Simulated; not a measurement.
# Grüneisen parameters and expansion of Ge (Germanium, Fd-3m), part 2 of 4

Aim: how the vibrations of Germanium shift with volume, and the expansion that follows.

Measurements to reproduce:
- volume expansion coefficient 16.2 1e-6/K, heat capacity C_P per formula unit 23.3 J/mol/K and bulk modulus 78 GPa near room temperature (given in “High-Throughput Prediction of Finite-Temperature Properties using the Quasi-Harmonic Approximation”, 2016, arXiv:1603.06924)

DFT PBEsol, scalar-relativistic, plane waves, PAW.

So far. Step 2 (A first coarse run): The start is under 0.72 GPa at this level and looks like a metal on this mesh. Step 4 (Relaxing to small residual forces and stress): The residual pressure is 0.0019 GPa, small enough for phonons.

## (5) Lattice dynamics at this volume, V/V0 1

Phonons at this volume give one point of F(V, T); meshes stay fixed along the series.

input.yaml reads:

```yaml
crystal:
  lattice:
    - [0.0, 2.8378824038, 2.8378824038]
    - [2.8378824038, 0.0, 2.8378824038]
    - [2.8378824038, 2.8378824038, 0.0]
  atoms:
    - { symbol: Ge, position: [0.0, 0.0, 0.0] }
    - { symbol: Ge, position: [0.25, 0.25, 0.25] }
kpoints:
  mp_grid: { grid: [16, 16, 16] }
hamiltonian:
  xc: pbesol
scf:
  occupations: { method: methfessel_paxton, width: 0.2 }
  lower_state_search: "off"
output:
  eigenvalues: true
phonons:
  method: dfpt
  qmesh: [4, 4, 4]
  temperatures: { t_max: 1000, t_step: 50 }
  qpath:
    path:
      - [[0.0, 0.0, 0.0], [0.5, 0.0, 0.5], [0.625, 0.25, 0.625]]
      - [[0.375, 0.375, 0.75], [0.0, 0.0, 0.0], [0.5, 0.5, 0.5], [0.5, 0.25, 0.75], [0.5, 0.0, 0.5]]
    npoints: 10
```

On the command line:

```
$ dft run input.yaml --threads 8 --pin off --max-ram 16384MiB --backend cpu --events-out ev --progress --plain --runs-dir out
```

Numbers of over 12 decimals in the logs are rounded to 6 here.

What it wrote:

```text
[...]
Crystal: 2 atoms, lattice volume = 45.710 Å³
Basis set: ecut = 420 eV, 893 PW (Γ), exchange–correlation on 64×64×64 points (8 copies of the dense FFT grid, shifted against one another)
Bands: 18, of which v1, the nominal top of the filled ones, is band 14 counted from 1 (13 counted from 0)
Symmetry: 48 space group operations
k-points: 145 of 4096
[...]
SCF iter   1: F=—  HF=-8506.995314 eV  |F-HF|=—  |Δ(HF+E_count)|=         —  Δρ=2.70e-3  dr2=4.01e-3  ethr=1.77e-3  ⟨swp⟩=5.0  Hψ=11150  notcnv=0
[...]
SCF iter  10: F=-8506.994088 eV  HF=-8506.994088 eV  |F-HF|=5.46e-12  |Δ(HF+E_count)|=  5.28e-11  S|Δr|=    0.00e0  Δρ=1.59e-8  dr2=6.53e-14  ethr=1.00e-12  ⟨swp⟩=5.0  Hψ=11251  notcnv=0
SCF 1 converged in 10 iterations: F = -8506.994088 eV  dr2 = 6.53e-14
[...]
NSCF: frozen V_eff on 145 k-points
[...]
DFPT response loops at q = (0, 0, 0) (fractional): preconditioner auto → Kerker (q_TF=auto, 2.514 Å⁻¹) (partly filled bands, converged f_vac=0.057); β = 1.00, the filter's whole step (`scf.mixing.beta` (0.50) is not read by the response loops under this deck's `scf.mixing.preconditioner`; to damp them name `kerker` or `kerker_dos`, under which they read `scf.mixing.beta`, and type it under 1.00, their step now; both keys bind the ground state too); Broyden in place of MSR1
[...]
SCF converged after 10 iterations
[...]
Free energy (F): -8506.994088 eV
[...]
Internal energy: -8506.994222 eV  (E = F + TS)
E sigma→0 (E₀):  -8506.994122 eV
Entropy (-TS):   0.000134 eV (0.067 meV/atom)
Fermi energy:    8.333912 eV
[...]
--- Band table (eV; the first three rows and the last of 145) ---
  k-point 0: bands = [... 10 lower, -4.4075, 8.2118, 8.3152, 8.3152, 8.3152, 10.8377, 10.8377, 10.8377]
  k-point 1: bands = [... 10 lower, -4.3600, 7.1368, 8.2175, 8.2175, 9.0665, 10.9676, 10.9676, 11.0328]
  k-point 2: bands = [... 10 lower, -4.2186, 5.9277, 7.9825, 7.9825, 9.2691, 11.2825, 11.2825, 11.7305]
  k-point 144: bands = [... 10 lower, -0.4529, -0.4529, 4.4237, 4.4237, 12.5584, 12.5584, 12.9419, 12.9419]
--- Phonons (Γ-DFPT): 1 representative perturbation + reference (Σ response iterations 3) ---
  ASR residual: 4.958e-6 → 0.000e0 eV/Å²; symmetrization residual: 4.945e-12 eV/Å²
  ASR residual per site (eV/Å²): 4.96e-6 4.96e-6
  Γ frequencies (cm⁻¹): 0.00 0.00 0.00 283.68 283.68 283.68
--- Phonons (arbitrary-q DFPT): 8 irreducible q on the 4×4×4 mesh ---
  q = [0.0000, 0.0000, 0.0000] (star 1, of the zone-centre solve; hermiticity 4.53e-14, symmetrization 4.61e-13): -0.00 -0.00 -0.00 283.68 283.68 283.68
  q = [0.0000, 0.0000, 0.2500] (star 8, 1 solved perturbation on 2176 of 4096 k-point pairs; hermiticity 3.16e-7, symmetrization 8.25e-13): 50.36 50.36 129.02 273.23 278.23 278.23
[...]
q = [0.0000, 0.2500, 0.2500] (star 6, 2 solved perturbations in 1808 linear systems a pass and spin channel, the states on 1160 of 4096 k-point pairs; hermiticity 1.62e-7, symmetrization 2.51e-13): 67.03 67.03 132.53 265.96 265.96 278.47
[...]
sum rule: each row above includes the acoustic sum rule's correction from the zone centre's row sums; it moved no ω² by more than (0.14 cm⁻¹)²
  mesh force constants: q→R imaginary residual 2.11e-18; ASR residual 4.958e-6 → 0.000e0 eV/Å²; symmetrization residual 5.329e-15 eV/Å²
  interpolated dispersion: 62 rows × 6 modes
  density of states and harmonic sums: on the 20×20×20 q-mesh, interpolated from the force constants of a 4×4×4 supercell (no non-analytic term)
  largest difference from the sums on the solved wave vectors: F 1.11e-2 eV, S 1.51e-5 and C_V 4.01e-6 eV/K
  zero-point energy: 0.068362 eV/cell   skipped modes (ω ≤ 0): 3   left out of the sums: 6.25e-5 of the cell's modes: C_V's classical limit lies that fraction below 3 k_B per atom; for a crystal, a wire or a layer, F and S can be off by more, and a phonons.interpolated_qmesh denser along its periods is the remedy for the sampling
```

Elapsed: 3 min, on 8 threads of Arm Neoverse V2, shared host; peak memory 7.3 GiB; 22 min of CPU time.

Numbers from this step:

```yaml
gamma_frequencies: 0, 0, 0, 283.7, 283.7, 283.7 cm⁻¹ (negative: imaginary)
lowest_frequency_on_the_path: 0 cm⁻¹
zero_point_energy: 0.06836 eV/cell
point_group: m-3m
highest_frequency_solved_or_plainly_interpolated: 284.9 cm⁻¹
debye_temperature_second_moment: 375 K
```

No LO-TO term. The phonon branches at the labelled points (cm⁻¹):

| point | branch 1 | branch 2 | branch 3 | branch 4 | branch 5 | branch 6 |
| --- | --- | --- | --- | --- | --- | --- |
| Γ | 0 | 0 | 0 | 284 | 284 | 284 |
| halfway | 67 | 67 | 132 | 266 | 266 | 278 |
| X | 72 | 72 | 230 | 230 | 261 | 261 |
| halfway | 75 | 83 | 221 | 222 | 261 | 265 |
| U | 81 | 100 | 202 | 208 | 261 | 270 |
| jump to K | 81 | 100 | 202 | 208 | 261 | 270 |
| halfway | 59 | 88 | 132 | 259 | 274 | 276 |
| Γ | 0 | 0 | 0 | 284 | 284 | 284 |
| halfway | 50 | 50 | 129 | 273 | 278 | 278 |
| L | 58 | 58 | 213 | 231 | 276 | 276 |
| halfway | 78 | 94 | 186 | 218 | 267 | 272 |
| W | 103 | 103 | 197 | 197 | 264 | 264 |
| halfway | 86 | 86 | 214 | 214 | 263 | 263 |
| X | 72 | 72 | 230 | 230 | 261 | 261 |

The phonon branches as a text plot (rows in cm⁻¹):

```
    279 |*******            **************************
    267 |    *****   *********** *           *      *************
    255 |        ****  ****     *             *
    243 |           *          *               **
    231 |            **      **                  ****          **
    220 |           *  **   *                        ***      *
    208 |                ***                    ****    *   **
    196 |         **      *                    *    **   ***
    184 |                  *                          ***
    172 |        *          *                 *
    160 |       *            **
    148 |                      *             *
    136 |      *                *
    125 |                                   *
    113 |    **                  *
    101 |                *******           *           ******
     89 |               *       * **                 ****    *
     77 |   *   ***************  *        *         * *       ***
     65 |      *               *    *             ****
     53 |  * **                 ****     *  *******
     42 |   *                     ***      *
     30 | **                        **  ***
     18 | *                          *  *
      6 |*                            **
         Γ           X  U|K            Γ         L        W     X
```

Tetrahedra on 20 20 20, mean over bins of 5 cm⁻¹. Table of phonon density of states by wavenumber; read off at these points:

| wavenumber (cm⁻¹) | phonon density of states (1/cm⁻¹/cell) |
| --- | --- |
| 2 | 1.0e-5 |
| 12 | 2.3e-4 |
| 22 | 9.7e-4 |
| 32 | 0.00231 |
| 42 | 0.00465 |
| 52 | 0.00998 |
| 62 | 0.0318 |
| 72 | 0.0464 |
| 78 | 0.0505 |
| 82 | 0.0448 |
| 92 | 0.0365 |
| 102 | 0.0353 |
| 112 | 0.00221 |
| 122 | 0.00294 |
| 132 | 0.00388 |
| 142 | 0.00516 |
| 148 | 0.00592 |
| 158 | 0.00811 |
| 168 | 0.0115 |
| 178 | 0.0179 |
| 182 | 0.0277 |
| 188 | 0.0206 |
| 198 | 0.00999 |
| 208 | 0.0149 |
| 218 | 0.0184 |
| 228 | 0.0188 |
| 238 | 0.0150 |
| 248 | 0.0127 |
| 258 | 0.0114 |
| 268 | 0.106 |
| 272 | 0.133 |
| 278 | 0.0721 |
| 288 | 2.0e-5 |

Harmonic. Thermo, by row:

| T (K) | F_vib (meV/atom) | S (J/mol-atom/K) | C_V (J/mol-atom/K) |
| --- | --- | --- | --- |
| 0 | 34.18 | 0 | 0 |
| 50 | 33.58 | 3.742 | 6.841 |
| 100 | 29.78 | 10.97 | 14.46 |
| 150 | 22.3 | 17.77 | 18.89 |
| 200 | 11.55 | 23.55 | 21.16 |
| 250 | -1.96 | 28.42 | 22.39 |
| 300 | -17.79 | 32.57 | 23.12 |
| 350 | -35.62 | 36.17 | 23.58 |
| 400 | -55.2 | 39.34 | 23.89 |
| 450 | -76.33 | 42.17 | 24.1 |
| 500 | -98.86 | 44.72 | 24.26 |
| 550 | -122.6 | 47.03 | 24.37 |
| 600 | -147.6 | 49.16 | 24.46 |
| 650 | -173.6 | 51.12 | 24.53 |
| 700 | -200.5 | 52.94 | 24.59 |
| 750 | -228.4 | 54.64 | 24.63 |
| 800 | -257.1 | 56.23 | 24.67 |
| 850 | -286.7 | 57.72 | 24.7 |
| 900 | -316.9 | 59.14 | 24.73 |
| 950 | -347.9 | 60.47 | 24.75 |
| 1000 | -379.6 | 61.74 | 24.77 |

Phonopy on the run's constants, 17x17x17 mesh, Gaussian sigma 2.2 cm⁻¹. Table of modes, Ge by wavenumber; read off at these points:

| wavenumber (cm⁻¹) | modes, Ge (1/cm⁻¹/cell) |
| --- | --- |
| -10.0 | 0 |
| 0.0 | 1.1e-4 |
| 10.0 | 7.7e-5 |
| 20.0 | 7.3e-4 |
| 30.0 | 0.00308 |
| 40.0 | 0.00421 |
| 50.0 | 0.00801 |
| 60.0 | 0.0301 |
| 70.0 | 0.0395 |
| 74.8 | 0.0539 |
| 80.0 | 0.0423 |
| 90.0 | 0.0328 |
| 100.0 | 0.0434 |
| 110.0 | 0.00242 |
| 120.0 | 0.00310 |
| 130.0 | 0.00528 |
| 140.0 | 0.00642 |
| 150.0 | 0.00628 |
| 160.0 | 0.00864 |
| 170.0 | 0.0128 |
| 180.0 | 0.0204 |
| 183.2 | 0.0260 |
| 190.0 | 0.0179 |
| 200.0 | 0.00983 |
| 210.0 | 0.0192 |
| 220.0 | 0.0236 |
| 230.0 | 0.0238 |
| 240.0 | 0.0185 |
| 250.0 | 0.0135 |
| 260.0 | 0.0555 |
| 270.0 | 0.114 |
| 273.9 | 0.127 |
| 280.0 | 0.0391 |
| 290.0 | 1.6e-4 |
| 300.0 | 0 |

No LO-TO term. Modes at Γ:

| mode | frequency (cm⁻¹) | symmetry |
| --- | --- | --- |
| 1 | 0.0 | T1u |
| 2 | 0.0 | T1u |
| 3 | 0.0 | T1u |
| 4 | 283.7 | T2g |
| 5 | 283.7 | T2g |
| 6 | 283.7 | T2g |

Displacements in mode 5 (283.7 cm⁻¹), the largest set to 1:
```
Ge1  0.00 -1.00  0.94
Ge2  0.00  1.00 -0.94
```

No mode is imaginary beyond numerical noise at the solved wavevectors.

## (6) A cell at another volume, V/V0 1.015

Symmetry fixes every atom, so a single point at the scaled cell gives the energy and pressure of this member.

The cell differs from the one that the last finished run ended in (a 4.013 → 4.033 Å, b 4.013 → 4.033 Å, c 4.013 → 4.033 Å).

input.yaml, the sections that differ from step 5:

```yaml
crystal:
  lattice:
    - [0.0, 2.8520014541, 2.8520014541]
    - [2.8520014541, 0.0, 2.8520014541]
    - [2.8520014541, 2.8520014541, 0.0]
  atoms:
    - { symbol: Ge, position: [0.0, 0.0, 0.0] }
    - { symbol: Ge, position: [0.25, 0.25, 0.25] }
output:
  forces: true
  stress: true
  eigenvalues: true
  write_density: true
  write_potential: true
  elf: true
  volumetric_format: npy
# kpoints, hamiltonian, scf: as in step 5
# phonons: removed
```

What it wrote:

```text
[...]
Crystal: 2 atoms, lattice volume = 46.396 Å³
Basis set: ecut = 420 eV, 893 PW (Γ), exchange–correlation on 54×54×54 points (8 copies of the dense FFT grid, shifted against one another)
Bands: 18, of which v1, the nominal top of the filled ones, is band 14 counted from 1 (13 counted from 0)
Symmetry: 48 space group operations
[...]
k-points: 145 of 4096
[...]
SCF iter   1: F=—  HF=-8506.993253 eV  |F-HF|=—  |Δ(HF+E_count)|=         —  Δρ=2.77e-3  dr2=4.48e-3  ethr=1.77e-3  ⟨swp⟩=5.0  Hψ=11212  notcnv=0
[...]
SCF iter   8: F=-8506.991988 eV  HF=-8506.991988 eV  |F-HF|=1.41e-8  |Δ(HF+E_count)|=   7.01e-8  S|Δr|=    0.00e0  Δρ=5.44e-6  dr2=5.73e-9  ethr=2.98e-10  ⟨swp⟩=7.2  Hψ=15424  notcnv=0
SCF 1 converged in 8 iterations: F = -8506.991988 eV  dr2 = 5.73e-9
[...]
SCF converged after 8 iterations
[...]
Free energy (F): -8506.991988 eV
[...]
Internal energy: -8506.992062 eV  (E = F + TS)
E sigma→0 (E₀):  -8506.992006 eV
Entropy (-TS):   0.000074 eV (0.037 meV/atom)
Fermi energy:    8.123130 eV
[...]
--- Stress (GPa, compression-positive) ---
       -0.964471       0.000000       0.000000
       -0.000000      -0.964471       0.000000
        0.000000       0.000000      -0.964471
  P = ⅓ Tr σ = -0.9645 GPa (-9.645 kbar)
--- Band table (eV; the first three rows and the last of 145) ---
  k-point 0: bands = [... 10 lower, -4.4897, 7.8847, 8.1213, 8.1213, 8.1213, 10.6372, 10.6372, 10.6372]
  k-point 1: bands = [... 10 lower, -4.4429, 6.8941, 8.0257, 8.0257, 8.7989, 10.7646, 10.7646, 10.8234]
  k-point 2: bands = [... 10 lower, -4.3034, 5.7105, 7.7952, 7.7952, 9.0106, 11.0741, 11.0741, 11.4919]
  k-point 144: bands = [... 10 lower, -0.5962, -0.5962, 4.2995, 4.2995, 12.3049, 12.3049, 12.7379, 12.7379]
```

Wall time 1.7 s (8 threads); peak memory 0.43 GiB; 8.4 s of CPU time.

Numbers from this step:

* pressure: -0.9645 GPa
* volume per atom: 23.20 Å³/atom

Valence density in the ac plane of a cell with a along [110], b along [-110] and c along [001] of the cube at fractional y = 0.000, with atoms of Ge within 0.2 Å of it. It is the smooth field of the valence electrons, not physical close to the nuclei.

Values in e/Å³, 9 rows by 16 columns, each cell a mean:
```
 0  0  0  0  0  0  0  0  0  0  0  0  0  0  0  0
 0  0  1  7 12  1  0  0  0  0  1  7 12  1  0  0
 0  0  1 11 20  2  0  0  0  0  1 11 20  2  0  0
 5  1  0  1  1  0  1  3  5  1  0  1  1  0  1  3
26  2  0  0  0  0  1 14 26  2  0  0  0  0  1 14
 2  0  0  0  0  0  0  1  2  0  0  0  0  0  0  1
 0  0  0  0  0  0  0  0  0  0  0  0  0  0  0  0
 0  0  0  0  0  0  0  0  0  0  0  0  0  0  0  0
 0  0  0  0  0  0  0  0  0  0  0  0  0  0  0  0
```
Columns run along a (8.1 Å), rows up along c (5.7 Å), edges of the conventional cell, whose origin can differ from the input's. Atoms in or near the plane, at fractional coordinates: Ge at (0.00, 0.50), Ge at (0.50, 0.50), Ge at (0.25, 0.75), Ge at (0.75, 0.75).

Electrostatic potential energy in the ac plane of a cell with a along [110], b along [-110] and c along [001] of the cube at fractional y = 0.000, with atoms of Ge within 0.2 Å of it. With pseudopotentials it is smooth inside the atoms' cores, unlike the true potential.

Ten even steps from '_' (-34 eV) to '@' (12 eV), each cell a mean:
```
@@@@@@@@%%%%%%@@@@@@@@@@@@@@@@@@%%%%%%@@@@@@@@
@@@@@@%%**====**%%@@@@@@@@@@@@##++==++##@@@@@@
@@@@@@**--....--**@@@@@@@@@@%%==....::==%%@@@@
@@@@%%++..____..++%%@@@@@@@@##--______--##@@@@
%%%%%%**::____::**%%%%%%%%%%##--..__..--##%%%%
==**####==::::==####**==++##%%**--::--**%%##++
..::**%%##**####%%++::....==##%%##**##%%##==..
__..==%%@@@@@@@@%%==..____::**%%@@@@@@%%**::__
__..==%%@@@@@@@@%%==..____::##@@@@@@@@@@##::__
::==##@@@@@@@@@@@@##--::--++%%@@@@@@@@@@%%++::
**##%%@@@@@@@@@@@@%%##**##%%@@@@@@@@@@@@@@%%##
@@@@@@@@@@@@@@@@@@@@@@@@@@@@@@@@@@@@@@@@@@@@@@
@@@@@@@@@@@@@@@@@@@@@@@@@@@@@@@@@@@@@@@@@@@@@@
@@@@@@@@@@@@@@@@@@@@@@@@@@@@@@@@@@@@@@@@@@@@@@
@@@@@@@@@@@@@@@@@@@@@@@@@@@@@@@@@@@@@@@@@@@@@@
@@@@@@@@@@@@@@@@@@@@@@@@@@@@@@@@@@@@@@@@@@@@@@
```
Columns run along a (8.1 Å; values clipped at the 3rd and 97th percentile), rows up along c (5.7 Å), edges of the conventional cell, whose origin can differ from the input's. Atoms in or near the plane, at fractional coordinates: Ge at (0.00, 0.50), Ge at (0.50, 0.50), Ge at (0.25, 0.75), Ge at (0.75, 0.75).

ELF in the ac plane of a cell with a along [110], b along [-110] and c along [001] of the cube at fractional y = 0.000, with atoms of Ge within 0.2 Å of it. It is the smooth field of the valence electrons, not physical close to the nuclei.

Ten even steps from '0' (0.01) to '9' (0.71), each cell a mean:
```
00135665310000245654200
01355545531002455455420
13553113553124542124542
46752002576456640004665
67963003697668851015896
56995336996558974347985
13798668973125896579852
11577668751103687678630
02565335542003554345531
34542112454335531013543
55531001355555420002455
54310000134554200000245
22100000012221000000012
00000000000000000000000
00000111000000001110000
00013443100000123432100
```
Columns run along a (8.1 Å), rows up along c (5.7 Å), edges of the conventional cell, whose origin can differ from the input's. Atoms in or near the plane, at fractional coordinates: Ge at (0.00, 0.50), Ge at (0.50, 0.50), Ge at (0.25, 0.75), Ge at (0.75, 0.75).

## (7) Lattice dynamics at this volume, V/V0 1.015

The same q-mesh and k-mesh are kept at every volume, so that much of their error can cancel in the differences.

input.yaml, the sections that differ from step 6:

```yaml
output:
  eigenvalues: true
phonons:
  method: dfpt
  qmesh: [4, 4, 4]
  temperatures: { t_max: 1000, t_step: 50 }
  qpath:
    path:
      - [[0.0, 0.0, 0.0], [0.5, 0.0, 0.5], [0.625, 0.25, 0.625]]
      - [[0.375, 0.375, 0.75], [0.0, 0.0, 0.0], [0.5, 0.5, 0.5], [0.5, 0.25, 0.75], [0.5, 0.0, 0.5]]
    npoints: 10
# crystal, kpoints, hamiltonian, scf: as in step 6
```

What it wrote:

```text
[...]
Crystal: 2 atoms, lattice volume = 46.396 Å³
Basis set: ecut = 420 eV, 893 PW (Γ), exchange–correlation on 64×64×64 points (8 copies of the dense FFT grid, shifted against one another)
Bands: 18, of which v1, the nominal top of the filled ones, is band 14 counted from 1 (13 counted from 0)
Symmetry: 48 space group operations
k-points: 145 of 4096
[...]
k-point 144: bands = [... 10 lower, -0.5962, -0.5962, 4.2995, 4.2995, 12.3048, 12.3048, 12.7379, 12.7379]
[...]
ASR residual: 4.460e-6 → 0.000e0 eV/Å²; symmetrization residual: 4.162e-12 eV/Å²
  ASR residual per site (eV/Å²): 4.46e-6 4.46e-6
  Γ frequencies (cm⁻¹): 0.00 0.00 0.00 277.98 277.98 277.98
--- Phonons (arbitrary-q DFPT): 8 irreducible q on the 4×4×4 mesh ---
[...]
interpolated dispersion: 62 rows × 6 modes
[...]
[key lines of the parts left out:]
SCF converged after 10 iterations
Free energy (F): -8506.991988 eV
Fermi energy:    8.123121 eV
```

It took 3.1 min on 8 threads; peak memory 7.4 GiB; 24 min of CPU time.

No LO-TO term. Phonon branches along the path, in cm⁻¹:

| point | branch 1 | branch 2 | branch 3 | branch 4 | branch 5 | branch 6 |
| --- | --- | --- | --- | --- | --- | --- |
| Γ | 0 | 0 | 0 | 278 | 278 | 278 |
| halfway | 67 | 67 | 130 | 261 | 261 | 274 |
| X | 73 | 73 | 226 | 226 | 255 | 255 |
| halfway | 77 | 84 | 217 | 218 | 255 | 259 |
| U | 82 | 100 | 198 | 204 | 255 | 264 |
| jump to K | 82 | 100 | 198 | 204 | 255 | 264 |
| halfway | 59 | 87 | 129 | 255 | 269 | 271 |
| Γ | 0 | 0 | 0 | 278 | 278 | 278 |
| halfway | 50 | 50 | 126 | 268 | 273 | 273 |
| L | 59 | 59 | 211 | 226 | 270 | 270 |
| halfway | 78 | 94 | 183 | 213 | 261 | 267 |
| W | 103 | 103 | 193 | 193 | 258 | 258 |
| halfway | 87 | 87 | 210 | 210 | 257 | 257 |
| X | 73 | 73 | 226 | 226 | 255 | 255 |

The phonon branches as a text plot (rows in cm⁻¹):

```
    274 |********           **************************
    262 |    *** *     ********* *           *      ***********
    250 |       ************    *             *                **
    239 |           *          *               *
    227 |            **      **                 ****           **
    216 |           *  **   *                    *  ***       *
    204 |                ***                    * **   **   **
    192 |         **                           *    **   ***
    181 |                  *                          ***
    169 |        *          *                 *
    157 |       *            **
    146 |                      *             *
    134 |      *                *
    122 |                                   *
    111 |    **                  *
     99 |                *******           *          *******
     87 |              ** **    * **                 * **    **
     76 |   *   **********  ***  *        *         ***        **
     64 |    ***               **   *          ******
     52 |  *                     ***     *  ***
     41 |   *                     ***     **
     29 | **                        **  **
     17 | *                          *  *
      6 |*                            **
         Γ           X  U|K            Γ         L        W     X
```

No mode is imaginary beyond numerical noise at the solved wavevectors. The highest zone-centre mode (no LO–TO term) moved by -2.0 % for a volume change of +1.5 %.

[end of part 2 of 4]

[Logs are printed without paths, hosts, clocks, repeated set-up lines and the standing remarks that a program may print on its own settings, such as how far it seeks lower states.]

[Hosts, paths, dates, database ids (printed as entryN), source tags and the programs' standing remarks are cut or masked in the printed files.]

[A step with changed settings may run another functional than the one named; its input shows which.]

[Pressures of single members of a volume series are the stress at the run's cutoff; with an incomplete basis they can lie off −dE/dV of the same runs, and they are not shown converged.]
